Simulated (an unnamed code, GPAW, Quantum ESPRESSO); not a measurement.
# TiSi2: valence-band photoemission, part 3 of 8

What would valence photoemission of TiSi2 look like, and what sets its shape?

unnamed code, Quantum ESPRESSO 7.5 and GPAW 26.7.0; DFT, PBE, plane-wave PAW, default files, scalar-relativistic (the session's first sound run).

So far. Step 2 (Self-consistent run, DOS and bands): At the Fermi level the DOS is 2.18 states/eV a cell, and on the broadened curves Ti 3d holds 70 % of the total there.

The database entry behind the starting cell is an old determination (1939), so it need not match the best structure at ambient conditions.

### Step 5. The same cell in Quantum ESPRESSO

This step: DFT, PBE, plane waves, ultrasoft GBRV pseudopotentials, scalar-relativistic (Quantum ESPRESSO 7.5).

The main run's cell is run in Quantum ESPRESSO, with other potentials, to see which digits hang on the program.

scf.in

```
&control
  calculation = 'scf'
  prefix = 'pes'
  outdir = './tmp'
  pseudo_dir = './pp'
  tprnfor = .true.
  tstress = .true.
/
&system
  ibrav = 0
  nat = 6
  ntyp = 2
  ecutwfc = 40.0
  ecutrho = 200.0
  occupations = 'smearing'
  nbnd = 36
  smearing = 'fd'
  degauss = 0.00367
/
&electrons
  conv_thr = 6e-09
  mixing_beta = 0.5
  electron_maxstep = 120
/
ATOMIC_SPECIES
Ti 47.8670 ti_pbe_v1.4.uspp.F.UPF
Si 28.0850 si_pbe_v1.uspp.F.UPF
CELL_PARAMETERS angstrom
 0.000000000 4.118000000 4.261500000
 2.386500000 0.000000000 4.261500000
 2.386500000 4.118000000 0.000000000
ATOMIC_POSITIONS crystal
Ti 0.500000000 0.500000000 0.500000000
Ti 0.750000000 0.750000000 0.750000000
Si 0.833000000 0.167000000 0.833000000
Si 0.167000000 0.833000000 0.167000000
Si 0.417000000 0.083000000 0.417000000
Si 0.083000000 0.417000000 0.083000000
K_POINTS automatic
10 10 10 0 0 0
```

Run with:

```console
$ OMP_NUM_THREADS=1 mpirun -n 2 pw.x -nk 2 -in scf.in > scf.out
```

What it wrote:

```text
Program PWSCF v.7.5 starts

     This program is part of the open-source Quantum ESPRESSO suite
     for quantum simulation of materials; please cite
         "P. Giannozzi et al., J. Phys.:Condens. Matter 21 395502 (2009);
         "P. Giannozzi et al., J. Phys.:Condens. Matter 29 465901 (2017);
         "P. Giannozzi et al., J. Chem. Phys. 152 154105 (2020);
          URL
     in publications or presentations arising from this work. More details at

     Parallel version (MPI & OpenMP), running on       2 processor cores
     Number of MPI processes:                 2
     Threads/MPI process:                     1

     MPI processes distributed on     1 nodes
     11215 MiB available memory on the printing compute node when the environment starts

     Current dimensions of program PWSCF are:
     Max number of different atomic species (ntypx) = 10
     Max number of k-points (npk) =  40000
     Max angular momentum in pseudopotentials (lmaxx) =  4
     Message from routine setup:
     using ibrav=0 with symmetry is DISCOURAGED, use correct ibrav instead

     K-points division:     npool     =       2
     Subspace diagonalization in iterative solution of the eigenvalue problem:
     a serial algorithm will be used

     G-vector sticks info
     --------------------
     sticks:   dense  smooth     PW     G-vecs:    dense   smooth      PW
     Sum        1287    1027    327                27067    19321    3429

     Using Slab Decomposition

     bravais-lattice index     =            0
     lattice parameter (alat)  =      11.1986  a.u.
     unit-cell volume          =     565.2452 (a.u.)^3
     number of atoms/cell      =            6
     number of atomic types    =            2
     number of electrons       =        40.00
     number of Kohn-Sham states=           36
     kinetic-energy cutoff     =      40.0000  Ry
     charge density cutoff     =     200.0000  Ry
     scf convergence threshold =      6.0E-09
     mixing beta               =       0.5000
     number of iterations used =            8  plain     mixing
     Exchange-correlation= SLA  PW   PBE  PBE
                           (   1   4   3   4   0   0   0)

     celldm(1)=  11.198649  celldm(2)=   0.000000  celldm(3)=   0.000000
     celldm(4)=   0.000000  celldm(5)=   0.000000  celldm(6)=   0.000000

     crystal axes: (cart. coord. in units of alat)
               a(1) = (   0.000000   0.694896   0.719111 )
               a(2) = (   0.402712   0.000000   0.719111 )
               a(3) = (   0.402712   0.694896   0.000000 )

     reciprocal axes: (cart. coord. in units 2 pi/alat)
               b(1) = ( -1.241582  0.719533  0.695303 )
               b(2) = (  1.241582 -0.719533  0.695303 )
               b(3) = (  1.241582  0.719533 -0.695303 )

     PseudoPot. # 1 for Ti read from file:
     ./pp/ti_pbe_v1.4.uspp.F.UPF
     Pseudo is Ultrasoft + core correction, Zval = 12.0
     Generated by new atomic code, or converted to UPF format
     Using radial grid of  851 points,  6 beta functions with:
                l(1) =   0
                l(2) =   0
                l(3) =   1
                l(4) =   1
                l(5) =   2
                l(6) =   2
     Q(r) pseudized with  6 coefficients,  rinner =    1.000   1.000   1.000
                                                       1.000   1.000

     PseudoPot. # 2 for Si read from file:
     ./pp/si_pbe_v1.uspp.F.UPF
     Pseudo is Ultrasoft + core correction, Zval =  4.0
     Generated by new atomic code, or converted to UPF format
     Using radial grid of  899 points,  6 beta functions with:
                l(1) =   0
                l(2) =   0
                l(3) =   1
                l(4) =   1
                l(5) =   2
                l(6) =   2
     Q(r) pseudized with  8 coefficients,  rinner =    0.900   0.900   0.900
                                                       0.900   0.900

     atomic species   valence    mass     pseudopotential
     Ti               12.00    47.86700     Ti( 1.00)
     Si                4.00    28.08500     Si( 1.00)

      8 Sym. Ops., with inversion, found ( 4 have fractional translation)

   Cartesian axes

     site n.     atom                  positions (alat units)
         1        Ti     tau(   1) = (   0.4027121   0.6948956   0.7191106  )
         2        Ti     tau(   2) = (   0.6040681   1.0423434   1.0786660  )
         3        Si     tau(   3) = (   0.4027121   1.1576961   0.7191106  )
         4        Si     tau(   4) = (   0.4027121   0.2320951   0.7191106  )
         5        Si     tau(   5) = (   0.2013560   0.5795429   0.3595553  )
         6        Si     tau(   6) = (   0.2013560   0.1153527   0.3595553  )

     number of k points=   171  Fermi-Dirac smearing, width (Ry)=  0.0037

     Number of k-points >= 100: set verbosity='high' to print them.

     Dense  grid:    27067 G-vectors     FFT dimensions: (  60,  48,  48)

     Smooth grid:    19321 G-vectors     FFT dimensions: (  48,  40,  40)

     Check: negative core charge=   -0.000003

     Initial potential from superposition of free atoms

     starting charge      37.9972, renormalised to      40.0000

     negative rho (up, down):  1.853E-03 0.000E+00
     Starting wfcs are   36 randomized atomic wfcs

     Self-consistent Calculation

     iteration #  1     ecut=    40.00 Ry     beta= 0.50
     Davidson diagonalization with overlap
     ethr =  1.00E-02,  avg # of iterations =  4.8

     Threshold (ethr) on eigenvalues was too large:
     Diagonalizing with lowered threshold

     Davidson diagonalization with overlap
     ethr =  6.60E-04,  avg # of iterations =  2.2

     negative rho (up, down):  1.767E-03 0.000E+00

     total energy              =    -277.06983082 Ry
     estimated scf accuracy    <       0.28310092 Ry

     iteration #  2     ecut=    40.00 Ry     beta= 0.50
     Davidson diagonalization with overlap
     ethr =  7.08E-04,  avg # of iterations =  2.3

     negative rho (up, down):  1.596E-03 0.000E+00

     total energy              =    -277.07938623 Ry
     estimated scf accuracy    <       0.22221950 Ry

     iteration #  3     ecut=    40.00 Ry     beta= 0.50
     Davidson diagonalization with overlap
     ethr =  5.56E-04,  avg # of iterations =  1.3

     negative rho (up, down):  1.509E-03 0.000E+00

     total energy              =    -277.12694512 Ry
     estimated scf accuracy    <       0.04249959 Ry

     iteration #  4     ecut=    40.00 Ry     beta= 0.50
     Davidson diagonalization with overlap
     ethr =  1.06E-04,  avg # of iterations =  2.7

     negative rho (up, down):  1.442E-03 0.000E+00

     total energy              =    -277.13298855 Ry
     estimated scf accuracy    <       0.00039055 Ry

     iteration #  5     ecut=    40.00 Ry     beta= 0.50
     Davidson diagonalization with overlap
     ethr =  9.76E-07,  avg # of iterations =  6.8

     negative rho (up, down):  1.413E-03 0.000E+00

     total energy              =    -277.13310901 Ry
     estimated scf accuracy    <       0.00004616 Ry

     iteration #  6     ecut=    40.00 Ry     beta= 0.50
     Davidson diagonalization with overlap
     ethr =  1.15E-07,  avg # of iterations =  3.1

     negative rho (up, down):  1.410E-03 0.000E+00

     total energy              =    -277.13311953 Ry
     estimated scf accuracy    <       0.00000650 Ry

     iteration #  7     ecut=    40.00 Ry     beta= 0.50
     Davidson diagonalization with overlap
     ethr =  1.63E-08,  avg # of iterations =  2.5

     negative rho (up, down):  1.409E-03 0.000E+00

     total energy              =    -277.13312111 Ry
     estimated scf accuracy    <       0.00000020 Ry

     iteration #  8     ecut=    40.00 Ry     beta= 0.50
     Davidson diagonalization with overlap
     ethr =  4.97E-10,  avg # of iterations =  3.9

     negative rho (up, down):  1.409E-03 0.000E+00

     End of self-consistent calculation

     Number of k-points >= 100: set verbosity='high' to print the bands.

     the Fermi energy is    12.6537 ev

!    total energy              =    -277.13312123 Ry
     estimated scf accuracy    <          2.5E-09 Ry
     smearing contrib. (-TS)   =      -0.00124421 Ry
     internal energy E=F+TS    =    -277.13187701 Ry

     The total energy is F=E-TS. E is the sum of the following terms:
     one-electron contribution =     -91.38122250 Ry
     hartree contribution      =      64.50748850 Ry
     xc contribution           =     -53.91759158 Ry
     ewald contribution        =    -196.34055144 Ry

     convergence has been achieved in   8 iterations

     negative rho (up, down):  1.409E-03 0.000E+00

     Forces acting on atoms (cartesian axes, Ry/au):

     atom    1 type  1   force =    -0.00000000    0.00000000    0.00000000
     atom    2 type  1   force =     0.00000000   -0.00000000   -0.00000000
     atom    3 type  2   force =     0.00000000    0.00788388   -0.00000000
     atom    4 type  2   force =     0.00000000   -0.00788388   -0.00000000
     atom    5 type  2   force =    -0.00000000   -0.00788388    0.00000000
     atom    6 type  2   force =    -0.00000000    0.00788388    0.00000000

     Total force =     0.015768     Total SCF correction =     0.000003

     Computing stress (Cartesian axis) and pressure

     negative rho (up, down):  1.409E-03 0.000E+00
          total   stress  (Ry/bohr**3)                   (kbar)     P=       22.47
   0.00020193   0.00000000  -0.00000000           29.70        0.00       -0.00
   0.00000000   0.00011591  -0.00000000            0.00       17.05       -0.00
   0.00000000  -0.00000000   0.00014032            0.00       -0.00       20.64

     XML data file, charge density, pseudopotentials, collected wavefunctions

     Called by init_run:

     Called by electrons:

     Called by c_bands:

     Called by *egterg:

     Called by h_psi:

     General routines

     Parallel routines

=------------------------------------------------------------------------------=
   JOB DONE.
=------------------------------------------------------------------------------=
```

Numbers from this step:

```yaml
free_energy: -3770.5882 eV
fermi_energy: 12.65 eV
pressure: 2.247 GPa
```

The run ends at a pressure of 2.25 GPa, with forces up to 0.20 eV/Å.

(Continued in part 4 of 8.)

[Logs are printed without paths, hosts, clocks, repeated set-up lines and the standing remarks that a program may print on its own settings, such as how far it seeks lower states.]

[Hosts, paths, dates, database ids (printed as entryN), source tags and the programs' standing remarks are cut or masked in the printed files.]

[Maps of the electrostatic potential energy from the unnamed code leave out the sawtooth potential of an applied field or a dipole correction, so their vacuum need not be flat; work functions include it.]

[Peak lists hold at most the 14 tallest peaks of each spectrum; further lines can be left out.]
